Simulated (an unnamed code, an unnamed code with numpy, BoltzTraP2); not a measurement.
# NaCrO2: Seebeck coefficient, 300 K against p-type doping, fitted and tested on a withheld row

System: NaCrO2, 1 Na, 1 Cr and 2 O in the cell, space group R-3m. Cell as run: a = 5.448, b = 5.448, c = 5.448 Å, angles 31.6, 31.6, 31.6°, 4 atoms. From the study “Carriers in NaCrO2”.

Method: DFT LDA+U, scalar-relativistic, plane waves, PAW (unnamed code). Settings shared by all rows: cutoff 420 eV, Gaussian occupations. Semilocal functionals usually give gaps that are too small, and light masses that are too light along with them. With a net moment the two band edges can belong to opposite spins, so this gap need not be an optical one.

Boltzmann transport in rigid bands with a constant relaxation time, without phonon drag. Mean of the diagonal.

Results; the value marked ? is withheld:

```
p-type doping (cm⁻³)  Seebeck coefficient, 300 K (μV/K)
            1.000e17                              897.7
            1.000e18                              699.3
            3.000e18                              604.6
            1.000e19                              500.9
            3.000e19                              406.3
            1.000e20                              302.7
            3.000e20                                  ?
            1.000e21                              110.7
```

**Question.** Choose a law, fit it, and give the withheld Seebeck coefficient, 300 K (p-type doping = 3.000e20 cm⁻³).

**Law.** For a non-degenerate semiconductor the Seebeck coefficient moves by (k/e) ln 10 = 198 μV/K for each decade of carriers, a straight line in log10 n. Only rows with |S| over 200 μV/K (a picked bound, near the onset of degeneracy) and past any maximum of |S| are used. In symbols, S = c0 + c1 log10 n, with Seebeck coefficient, 300 K in μV/K.

**Fit.** Least squares on 6 rows: the means are 18.659 for log10 n and 568.583 for the value; the sums about the means are Sxx = 5.80337 and Sxy = -1151.08. So c1 = Sxy/Sxx = -198.347 and c0 = 568.583 − c1 × 18.659 = 4269.53.

```
p-type doping (cm⁻³)  log10 n  computed     fit  computed − fit
            1.000e17       17     897.7  897.63            0.07
            1.000e18       18     699.3  699.28            0.02
            3.000e18   18.477     604.6  604.67           -0.07
            1.000e19       19     500.9  500.94           -0.04
            3.000e19   19.477     406.3  406.33           -0.03
            1.000e20       20     302.7  302.59            0.11
```

The slope is -198 μV/K a decade, 100 % of the non-degenerate 198.

**Prediction.** At p-type doping = 3.000e20 cm⁻³, log10 n = 20.477, so the law predicts 207.98 μV/K. The computed value is 208.9 μV/K, 0.92 above the prediction (0.4 % of it). The row lies beyond the fitted rows, so this is an extrapolation. The miss is 14 times the rms residual of the fit, 0.06.

Measured cost of this study's runs, whether or not they are used above (unnamed code, LDA+U, spin-polarised, NaCrO2, 4 atoms, k-mesh 9×9×9, cutoff 420 eV), all on 2 threads of AMD EPYC 9B45 (Zen 5), shared host:

| run | dense mesh | runs | wall time |
| --- | --- | --- | --- |
| SCF | – | 2 | 11 s each |
| cell relaxation | – | 2 | 12 to 17 s each |
| SCF, dense-mesh levels and bands, from a saved state | 18×18×18 | 1 | 9.9 s |
| SCF and states at listed k-points, from a saved state | – | 3 | 2.5 to 4.9 s each |

[Launcher and loader lines and one remark on files are left out of these logs.]

[Logs are printed without paths, hosts, clocks, repeated set-up lines and the standing remarks that a program may print on its own settings, such as how far it seeks lower states.]

[Hosts, paths, dates, database ids (printed as entryN), source tags and the programs' standing remarks are cut or masked in the printed files.]
